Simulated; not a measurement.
# Magnetic state of Co in P-3m1, not its usual structure from several starts

Aim: find out whether Co in P-3m1, not its usual structure carries moments, and which collinear order costs least.

Calculated with an electronic-structure code; LDA; plane-wave spin-polarised DFT, collinear, default PAW files, self-consistent single point.

This is not the structure that Co takes at ambient pressure and room temperature; it is a model or a phase of other conditions.

**1. The starting structure**

Symmetry: P-3m1, No. 164, trigonal system. The conventional cell has a = 2.487 Å, b = 2.487 Å, c = 4.063 Å, α = 90.00°, β = 90.00°, γ = 120.00°. Nearest to Co lie 12 Co at 2.42 to 2.55 Å.

Structure file:

```cif
data_structure
_symmetry_space_group_name_H-M 'P-3m1'
_symmetry_Int_Tables_number 164
_cell_length_a 2.4874
_cell_length_b 2.4874
_cell_length_c 4.0633
_cell_angle_alpha 90.000
_cell_angle_beta 90.000
_cell_angle_gamma 120.000
_cell_volume 21.77
loop_
_atom_site_label
_atom_site_type_symbol
_atom_site_symmetry_multiplicity
_atom_site_Wyckoff_symbol
_atom_site_fract_x
_atom_site_fract_y
_atom_site_fract_z
_atom_site_occupancy
Co1 Co 2 d 0.66667 0.33333 0.25986 1
```

**2. Order 1, typed as ferro ++**

The first start has every moment pointing the same way.

input.yaml reads:

```yaml
crystal:
  lattice:
    - [2.4873648738, 0.0, 0.0]
    - [-1.2436824369, 2.1541211692, 0.0]
    - [0.0, 0.0, 4.0632895034]
  atoms:
    - { symbol: Co, position: [0.66666667, 0.33333333, 0.259861], spin: 2.0 }
    - { symbol: Co, position: [0.33333333, 0.66666667, 0.740139], spin: 2.0 }
magnetization:
  spin_polarized: true
kpoints:
  mp_grid: { grid: [16, 16, 8] }
hamiltonian:
  xc: lda
scf:
  occupations: { method: fermi_dirac, width: 0.1 }
  lower_state_search: "off"
checkpoint:
  write: ground.run
  compress: false
  write_wavefunctions: false
  write_every: 100000
```

Launch:

```bash
dft run input.yaml --threads 2 --pin off --max-ram 5120MiB --backend cpu --events-out ev --progress --plain --runs-dir out
```

Numbers of over 12 decimals in the logs are rounded to 6 here.

What it wrote:

```text
Engine: dft, aarch64-unknown-linux-gnu
Pseudopotentials: kind: paw
Pseudopotential: Co, paw, valence charge 17, recommended cutoff 420 eV (normal), Co.paw
Functional definition: SPW92
  exchange = slater_x
  correlation = pw_c
Crystal: 2 atoms, lattice volume = 21.771 Å³
Basis set: ecut = 420 eV, 391 PW (Γ)
Bands: 23, of which v1, the nominal top of the filled ones, is band 17 counted from 1 (16 counted from 0)
Symmetry: 12 space group operations
Space group: P-3m1 (ITA 164), of the structure as read, at distance tolerance 2.8e-5 Å
Magnetic group: BNS 164.85 (UNI 1315), of the structure as read, at distance tolerance 2.8e-5 Å
k-points: 213 of 2048
Non-local potential: Co, projectors of the file, l = 0: 3, l = 1: 2, l = 2: 3, l = 3: 1
PAW form: soft (Blöchl's): semilocal exchange-correlation on the pseudo side does not see the compensation charge
PAW frozen core: Co, regenerated for the run's functional, and the local potential with it (the file was generated under x = pbe(κ = 0.804, μ = 0.219515), c = pbe(β = 0.066725))
PAW one-centre angular grid: Co, 590 points (default); XC on 64 Gauss nodes
Initial density: superposition of atomic densities (chi_scale 0.1, normalization cell)
Starting moments: Σ|m| = 4 μB on 2 of 2 sites
Initial wavefunctions: pseudopotential atomic-orbital guess
Functional: x = slater, c = lda
iter 1 solved again at ethr=1.55e-3 eV; its pass at ethr=3.10e-3 eV (dr2=5.26e-1 eV) is discarded
SCF iter   1: F=—  HF=-10125.410614 eV  |F-HF|=—  |Δ(HF+E_count)|=         —  Δρ=4.17e-2 (↑4.02e-2 ↓4.17e-2)  dr2=5.27e-1  dr2_m=1.10e-1  M=3.264 μB ∫|m|=3.351 μB  β_m=0.30  ethr=1.55e-3  ⟨swp⟩=1.0  Hψ=49140  notcnv=0
preconditioner: auto → none  [metal: Δε(μ)=0.006 eV  Ē_g=9.430 eV  σ=0.100 eV  W_gap=0.01  n_scr=8 (ndim 8)  ℏωp=33.8 eV  f_vac=0.000  D(μ)=1.82/eV (n_scr^D=22)  sad-step TF]
SCF iter   2: F=—  HF=-10125.390807 eV  |F-HF|=—  |Δ(HF+E_count)|=   1.98e-2  Δρ=2.10e-2 (↑1.99e-2 ↓2.10e-2)  dr2=9.28e-2  dr2_m=5.68e-2  M=3.224 μB ∫|m|=3.342 μB  β_m=0.30  ethr=1.55e-3  ⟨swp⟩=2.4  Hψ=13908  notcnv=0
SCF iter   3: F=—  HF=-10125.394164 eV  |F-HF|=—  |Δ(HF+E_count)|=   3.36e-3  Δρ=1.27e-2 (↑1.27e-2 ↓1.27e-2)  dr2=6.66e-3  dr2_m=3.00e-2  M=3.196 μB ∫|m|=3.339 μB  β_m=0.30  ethr=2.73e-4  ⟨swp⟩=2.0  Hψ=15336  notcnv=0
SCF iter   4: F=—  HF=-10125.410506 eV  |F-HF|=—  |Δ(HF+E_count)|=   1.63e-2  Δρ=9.07e-3 (↑9.07e-3 ↓8.88e-3)  dr2=8.32e-4  dr2_m=1.57e-2  M=3.177 μB ∫|m|=3.340 μB  β_m=0.30  ethr=1.96e-5  ⟨swp⟩=2.0  Hψ=15062  notcnv=0
SCF iter   5: F=—  HF=-10125.423704 eV  |F-HF|=—  |Δ(HF+E_count)|=   1.32e-2  Δρ=6.58e-3 (↑6.56e-3 ↓6.58e-3)  dr2=7.60e-4  dr2_m=8.29e-3  M=3.163 μB ∫|m|=3.340 μB  β_m=0.30  ethr=2.45e-6  ⟨swp⟩=2.0  Hψ=18473  notcnv=0
SCF iter   6: F=—  HF=-10125.429801 eV  |F-HF|=—  |Δ(HF+E_count)|=   6.10e-3  Δρ=4.76e-3 (↑4.72e-3 ↓4.76e-3)  dr2=4.24e-4  dr2_m=4.32e-3  M=3.154 μB ∫|m|=3.342 μB  β_m=0.30  ethr=2.24e-6  ⟨swp⟩=2.1  Hψ=13812  notcnv=0
SCF iter   7: F=—  HF=-10125.433137 eV  |F-HF|=—  |Δ(HF+E_count)|=   3.34e-3  Δρ=3.42e-3 (↑3.32e-3 ↓3.42e-3)  dr2=1.19e-5  dr2_m=2.25e-3  M=3.148 μB ∫|m|=3.344 μB  β_m=0.30  ethr=1.25e-6  ⟨swp⟩=2.0  Hψ=15764  notcnv=0
Mixer restart at iter 7: flushing history
spin-set hold released at iteration 7 (site moments contracting): the magnetisation degrees of freedom join the quasi-Newton model from the next iteration; the mixer history was flushed
SCF iter   8: F=—  HF=-10125.434797 eV  |F-HF|=—  |Δ(HF+E_count)|=   1.66e-3  Δρ=2.47e-3 (↑2.40e-3 ↓2.47e-3)  dr2=4.58e-6  dr2_m=1.18e-3  M=3.144 μB ∫|m|=3.346 μB  β_m=0.65  ethr=3.49e-8  ⟨swp⟩=2.0  Hψ=17258  notcnv=0
SCF iter   9: F=—  HF=-10125.436764 eV  |F-HF|=—  |Δ(HF+E_count)|=   1.97e-3  Δρ=6.93e-4 (↑2.68e-4 ↓6.93e-4)  dr2=9.85e-5  dr2_m=1.34e-5  M=3.134 μB ∫|m|=3.353 μB  β_m=0.56  ethr=1.35e-8  ⟨swp⟩=3.0  Hψ=19971  notcnv=0
SCF iter  10: F=—  HF=-10125.436749 eV  |F-HF|=—  |Δ(HF+E_count)|=   1.56e-5  Δρ=3.46e-4 (↑3.46e-4 ↓1.49e-4)  dr2=6.33e-6  dr2_m=1.12e-5  M=3.133 μB ∫|m|=3.353 μB  β_m=0.75  ethr=1.35e-8  ⟨swp⟩=2.0  Hψ=17700  notcnv=0
SCF iter  11: F=—  HF=-10125.436756 eV  |F-HF|=—  |Δ(HF+E_count)|=   7.30e-6  Δρ=1.39e-4 (↑1.14e-4 ↓1.39e-4)  dr2=8.74e-8  dr2_m=3.18e-6  M=3.134 μB ∫|m|=3.354 μB  β_m=0.87  ethr=2.94e-10  ⟨swp⟩=1.4  Hψ=30380  notcnv=0
iter 12 did not close the SCF: its close was put off for a magnetic moment that had not settled (scf_convergence_deferred on its scf_iter line)
SCF iter  12: F=-10125.436758 eV  HF=-10125.436758 eV  |F-HF|=6.52e-9  |Δ(HF+E_count)|=   1.57e-6  Δρ=1.73e-5 (↑1.73e-5 ↓1.47e-5)  dr2=2.49e-8  dr2_m=4.70e-8  M=3.134 μB ∫|m|=3.355 μB  β_m=0.89  ethr=2.57e-10  ⟨swp⟩=3.0  Hψ=23249  notcnv=0
SCF iter  13: F=-10125.436758 eV  HF=-10125.436758 eV  |F-HF|=4.89e-8  |Δ(HF+E_count)|=   3.41e-8  Δρ=5.55e-6 (↑4.32e-6 ↓5.55e-6)  dr2=5.59e-8  dr2_m=6.11e-10  M=3.134 μB ∫|m|=3.356 μB  ethr=7.33e-11  ⟨swp⟩=1.0  Hψ=27985  notcnv=0
SCF 1 converged in 13 iterations: F = -10125.436758 eV  dr2 = 5.59e-8
  greatest PAW one-centre occupation: 1.002 electrons in one spin orbital (limit 2), on the Co atom at site 1 (counted from 0), in its partial waves of l = 1
SCF converged after 13 iterations
Magnetization: 3.1339 μB (18.5669 up, 15.4331 down)
Absolute magnetization: 3.3565 μB (∫|ρ↑−ρ↓|, with the PAW one-centre terms)
Spin contamination: 0.0379 ħ² per cell (⟨S²⟩ above its minimum at these occupations)
Per-site moments (μB) at R_I (Å): [(1.618593, 0.999469), (1.618593, 0.999469)]
Free energy (F): -10125.436758 eV
Harris-Foulkes:  -10125.436758 eV  (|F-HF|=4.89e-8)
Internal energy: -10125.375144 eV  (E = F + TS)
E sigma→0 (E₀):  -10125.405951 eV
Entropy (-TS):   -0.061614 eV (-30.807 meV/atom)
Fermi energy:    18.173336 eV
--- Per-component energies (eV) ---
  E_band       = -496.435234
  E_kinetic    = 907.505417
  E_local      = -5697.030568  (includes V_loc(G=0)·N_el)
  E_nonlocal   = 918.522094
  E_hartree    = 2380.348574
  E_xc         = -314.980826
  E_vxc        = -408.905374  (∫ρ·V_xc dr)
  E_paw        = -2904.416049  (= ΣΔE_a)
  E_vpaw       = -977.228018  (= ΣTr[D̂ρ^β])
  E_aug_tail   = 0.000059  (compensation charges beyond the density's cutoff)
  E_ewald      = -5416.160346
  E_core_change = 0.836501  (= ΣΔE_core)
  E_smearing   = -0.061614  (= −TS)
  E_closure    = 0.000000  (closes the sum)
  Σ components = -10125.436758   (vs F -10125.436758, Δ=0.00e0)
```

Wall time 8.8 s (2 threads of Arm Neoverse V1, shared host); peak memory 0.39 GiB.

Site moment by atom:

```tsv
atom	site moment (μB)
Co1	1.62
Co2	1.62
```

The run ends ferromagnetic, with moments up to 1.62 μB.

**3. Run 2 (antiferro +−)**

Now an order with opposed moments, at the same cutoff and smearing.

Changes to input.yaml since step 2:

```diff
@@ -7,3 +7,3 @@
     - { symbol: Co, position: [0.66666667, 0.33333333, 0.259861], spin: 2.0 }
-    - { symbol: Co, position: [0.33333333, 0.66666667, 0.740139], spin: 2.0 }
+    - { symbol: Co, position: [0.33333333, 0.66666667, 0.740139], spin: -2.0 }
 magnetization:
```

What it wrote:

```text
[...]
Crystal: 2 atoms, lattice volume = 21.771 Å³
Basis set: ecut = 420 eV, 391 PW (Γ)
Bands: 23, of which v1, the nominal top of the filled ones, is band 17 counted from 1 (16 counted from 0)
Symmetry: 6 space group operations
[...]
k-points: 213 of 2048 (time reversal used)
[...]
Starting moments: Σ|m| = 4 μB on 2 of 2 sites
Starting magnetic order: antiferromagnet; an inversion exchanges its spin sublattices: spin-degenerate at every k-point
[...]
SCF iter  33: F=-10125.127614 eV  HF=-10125.127614 eV  |F-HF|=5.83e-8  |Δ(HF+E_count)|=  1.18e-10  Δρ=8.92e-6 (↑8.92e-6 ↓8.68e-6)  dr2=6.28e-8  dr2_m=1.70e-11  M=0.000 μB ∫|m|=0.000 μB  ethr=6.89e-12  ⟨swp⟩=1.0  Hψ=26833  notcnv=0
WARN: the starting moments were not kept: the SCF closed with an absolute magnetisation of 5.1e-5 μB, where they sum to 4 μB in size (2 sites). That is at most 0.1 of that sum. Measured as dr2_m measures the in/out step, that magnetisation stands 3.4e-9 eV from none, at or under the dr2_threshold of 1.0e-7 eV: it is no larger than a step whose dr2_m would equal this threshold. The system may hold no moment; this SCF  [...]
The SCF converged. Along the directions that its mixing steps explored, a Ritz value of the dielectric operator 1 − χ₀K read negative at each of the last 4 readings (its real part and the size of its imaginary part sum to between -0.50 and -0.50).
SCF 1 converged in 33 iterations: F = -10125.127614 eV  dr2 = 6.28e-8
[...]
No search for a lower state was made along the close's negative reading: the deck asks for none (scf.lower_state_search: off) (following: asked_to_warn; scf.lower_state_search in the input reference).
SCF converged after 33 iterations
Magnetization: 0.0000 μB (17.0000 up, 17.0000 down)
Absolute magnetization: 0.0001 μB (∫|ρ↑−ρ↓|, with the PAW one-centre terms)
[...]
Per-site moments (μB) at R_I (Å): [(2.700963541216434e-5, 0.999469), (-2.376163986792389e-5, 0.999469)]
Free energy (F): -10125.127614 eV
[...]
Internal energy: -10124.941351 eV  (E = F + TS)
E sigma→0 (E₀):  -10125.034482 eV
Entropy (-TS):   -0.186264 eV (-93.132 meV/atom)
Fermi energy:    18.113730 eV
[...]
```

Run time: 36 s. Hardware: 2 threads; peak memory 0.45 GiB; 71 s of CPU time.

The site moment vanishes on all atoms.

The run ends non-magnetic by the rule used here (no moment over 0.15 μB; the largest is 0.000), 155 meV an atom above the first run in free energy.

**4. Run 3 (antiferro q=(0,0,1/2) +−+−)**

Wavevectors q are in fractions of the reciprocal vectors of the first cell as typed.

The cell is doubled to 4 atoms to hold this order.

input.yaml, the sections that differ from step 3:

```yaml
crystal:
  lattice:
    - [2.4873648738, 0.0, 0.0]
    - [-1.2436824369, 2.1541211692, 0.0]
    - [0.0, 0.0, 8.1265790068]
  atoms:
    - { symbol: Co, position: [0.66666667, 0.33333333, 0.1299305], spin: 2.0 }
    - { symbol: Co, position: [0.66666667, 0.33333333, 0.6299305], spin: -2.0 }
    - { symbol: Co, position: [0.33333333, 0.66666667, 0.3700695], spin: 2.0 }
    - { symbol: Co, position: [0.33333333, 0.66666667, 0.8700695], spin: -2.0 }
kpoints:
  mp_grid: { grid: [16, 16, 4] }
# magnetization, hamiltonian, scf, checkpoint: as in step 3
```

What it wrote:

```text
[...]
Crystal: 4 atoms, lattice volume = 43.543 Å³
Basis set: ecut = 420 eV, 825 PW (Γ)
Bands: 46, of which v1, the nominal top of the filled ones, is band 34 counted from 1 (33 counted from 0)
[... 1 set-up line left out ...]
[...]
k-points: 111 of 1024
[...]
Starting moments: Σ|m| = 8 μB on 4 of 4 sites
[...]
Absolute magnetization: 5.7660 μB (∫|ρ↑−ρ↓|, with the PAW one-centre terms)
[...]
Per-site moments (μB) at R_I (Å): [(1.400281, 0.999469), (-1.400281, 0.999469), (1.400281, 0.999469), (-1.400281, 0.999469)]
Free energy (F): -20250.550512 eV
[...]
Internal energy: -20250.358122 eV  (E = F + TS)
E sigma→0 (E₀):  -20250.454317 eV
Entropy (-TS):   -0.192390 eV (-48.097 meV/atom)
Fermi energy:    18.220529 eV
[...]
[key lines of the parts left out:]
SCF converged after 15 iterations
Magnetization: 0.0000 μB (34.0000 up, 34.0000 down)
```

The job ended after 9.7 s (2 threads; peak memory 0.49 GiB; 19 s of CPU time).

Site moment by atom:

```tsv
atom	site moment (μB)
Co1	1.40
Co2	-1.40
Co3	1.40
Co4	-1.40
```

The run ends antiferromagnetic, with moments up to 1.40 μB, 80.8 meV an atom above the first run in free energy.

**5. Run 4 (antiferro q=(0,1/2,1/2) +−−+)**

A self-consistent run from these starting moments shows which magnetic state they lead to.

This order needs a doubled cell of 4 atoms.

This run holds the same structure in another cell (b 2.487 → 4.975 Å, c 8.127 → 4.764 Å, α 90.0 → 58.5°, β 90.0 → 105.1°).

input.yaml, the sections that differ from step 4:

```yaml
crystal:
  lattice:
    - [2.4873648738, 0.0, 0.0]
    - [-2.4873648738, 4.3082423384, 0.0]
    - [-1.2436824369, 2.1541211692, 4.0632895034]
  atoms:
    - { symbol: Co, position: [0.66666667, 0.036736165, 0.259861], spin: 2.0 }
    - { symbol: Co, position: [0.66666667, 0.536736165, 0.259861], spin: -2.0 }
    - { symbol: Co, position: [0.33333333, 0.963263835, 0.740139], spin: -2.0 }
    - { symbol: Co, position: [0.33333333, 0.463263835, 0.740139], spin: 2.0 }
kpoints:
  mp_grid: { grid: [15, 15, 15] }
# magnetization, hamiltonian, scf, checkpoint: as in step 4
```

What it wrote:

```text
[...]
Crystal: 4 atoms, lattice volume = 43.543 Å³
Basis set: ecut = 420 eV, 823 PW (Γ)
Bands: 46, of which v1, the nominal top of the filled ones, is band 34 counted from 1 (33 counted from 0)
Symmetry: 4 space group operations
[...]
k-points: 904 of 3375
[...]
Starting moments: Σ|m| = 8 μB on 4 of 4 sites
[...]
SCF iter  29: F=-20250.254138 eV  HF=-20250.254138 eV  |F-HF|=1.82e-11  |Δ(HF+E_count)|=   1.64e-8  Δρ=3.33e-7 (↑3.33e-7 ↓3.33e-7)  dr2=4.55e-11  dr2_m=1.73e-11  M=0.000 μB ∫|m|=0.317 μB  ethr=1.00e-12  ⟨swp⟩=1.0  Hψ=168644  notcnv=0
SCF 1 converged in 29 iterations: F = -20250.254138 eV  dr2 = 4.55e-11
[...]
SCF converged after 29 iterations
Magnetization: 0.0000 μB (34.0000 up, 34.0000 down)
Absolute magnetization: 0.3168 μB (∫|ρ↑−ρ↓|, with the PAW one-centre terms)
[...]
Per-site moments (μB) at R_I (Å): [(0.077559, 0.999469), (-0.077559, 0.999469), (-0.077559, 0.999469), (0.077559, 0.999469)]
Free energy (F): -20250.254138 eV
[...]
Internal energy: -20249.881056 eV  (E = F + TS)
E sigma→0 (E₀):  -20250.067597 eV
Entropy (-TS):   -0.373081 eV (-93.270 meV/atom)
Fermi energy:    18.112353 eV
[...]
```

Run time: 2.9 min. Hardware: 2 threads; peak memory 1.9 GiB.

The run ends non-magnetic by the rule used here (no moment over 0.15 μB; the largest is 0.078), 155 meV an atom above the first run in free energy.

**6. Order 5, typed as antiferro q=(0,1/2,0) +−−+**

A self-consistent run from these starting moments shows which magnetic state they lead to.

This order needs a doubled cell of 4 atoms.

This run holds the same structure in another cell (c 4.764 → 4.063 Å, α 58.5 → 90.0°, β 105.1 → 90.0°).

input.yaml, the sections that differ from step 5:

```yaml
crystal:
  lattice:
    - [2.4873648738, 0.0, 0.0]
    - [-2.4873648738, 4.3082423384, 0.0]
    - [0.0, 0.0, 4.0632895034]
  atoms:
    - { symbol: Co, position: [0.66666667, 0.166666665, 0.259861], spin: 2.0 }
    - { symbol: Co, position: [0.66666667, 0.666666665, 0.259861], spin: -2.0 }
    - { symbol: Co, position: [0.33333333, 0.333333335, 0.740139], spin: -2.0 }
    - { symbol: Co, position: [0.33333333, 0.833333335, 0.740139], spin: 2.0 }
kpoints:
  mp_grid: { grid: [16, 8, 8] }
# magnetization, hamiltonian, scf, checkpoint: as in step 5
```

What it wrote:

```text
[...]
Crystal: 4 atoms, lattice volume = 43.543 Å³
Basis set: ecut = 420 eV, 819 PW (Γ)
Bands: 46, of which v1, the nominal top of the filled ones, is band 34 counted from 1 (33 counted from 0)
[... 1 set-up line left out ...]
[...]
k-points: 298 of 1024
[...]
Starting moments: Σ|m| = 8 μB on 4 of 4 sites
[...]
Per-site moments (μB) at R_I (Å): [(7.116808815312774e-7, 0.999469), (-7.116808815312774e-7, 0.999469), (-7.116808816681739e-7, 0.999469), (7.116808816681739e-7, 0.999469)]
Free energy (F): -20250.255228 eV
[...]
Internal energy: -20249.882702 eV  (E = F + TS)
E sigma→0 (E₀):  -20250.068965 eV
Entropy (-TS):   -0.372527 eV (-93.132 meV/atom)
Fermi energy:    18.113755 eV
[...]
[key lines of the parts left out:]
SCF converged after 25 iterations
Magnetization: 0.0000 μB (34.0000 up, 34.0000 down)
```

The job ended after 47 s (2 threads; peak memory 0.84 GiB; 93 s of CPU time).

The run ends non-magnetic by the rule used here (no moment over 0.15 μB; the largest is 0.000), 155 meV an atom above the first run in free energy.

**7. The states side by side**

Lowest of the starts tried; no proof of the ground state; «order kept» is no where a typed moment turned over or fell under 0.15 μB. Ranking, by row:

```tsv
typed order	final state	order kept	energy over the lowest (meV an atom)	energy (meV a magnetic atom)	largest moment (μB)	net moment (μB a cell)	atoms
ferro ++	ferromagnetic	yes	0	0	1.619	3.134	2
antiferro q=(0,0,1/2) +-+-	antiferromagnetic	yes	80.75	80.75	1.4	0	4
antiferro q=(0,1/2,0) +--+	non-magnetic	no	154.6	154.6	0	0	4
antiferro +-	non-magnetic	no	154.6	154.6	0	0	2
antiferro q=(0,1/2,1/2) +--+	non-magnetic	no	154.8	154.8	0.078	0	4
```

**8. Summary of results**

- lowest state found: ferromagnetic (typed ferro ++)
- largest site moment in that state: 1.62 μB
- net moment a cell in that state: 3.13 μB
- next state: antiferromagnetic, 80.8 meV a magnetic atom higher

What this shows: Of the runs that finished, the ferromagnetic state from the start «ferro ++» lies lowest, with moments up to 1.62 μB, 81 meV a magnetic atom below the next, an antiferromagnetic state. 3 of 5 starts lost or turned typed moments, so their energies belong to the state reached, not the one typed.

Caveats: The k meshes of the cells are not all equivalent, which blurs small differences. Only free energies at a smearing of 0.1 eV are compared; with states at the Fermi level the differences shift at zero width. Only the starts of this study were tried; further patterns, canted and longer-period orders are not in the ranking. The cell is a computed entry of a database, at its computed volume; whether it is the phase that this substance takes at low temperature was not checked, so the results belong to this structure alone. The program's own search for lower states was off in the run that this rests on.

[Logs and program files are shortened in this print: banners, set-up blocks, solver, clock and traceback lines can be left out without a mark of their own.]

[Logs are printed without paths, hosts, clocks, repeated set-up lines and the standing remarks that a program may print on its own settings, such as how far it seeks lower states.]

[Hosts, paths, dates, database ids (printed as entryN), source tags and the programs' standing remarks are cut or masked in the printed files.]

[Where a cell is said to come from a database of computed structures, the database is the Materials Project.]
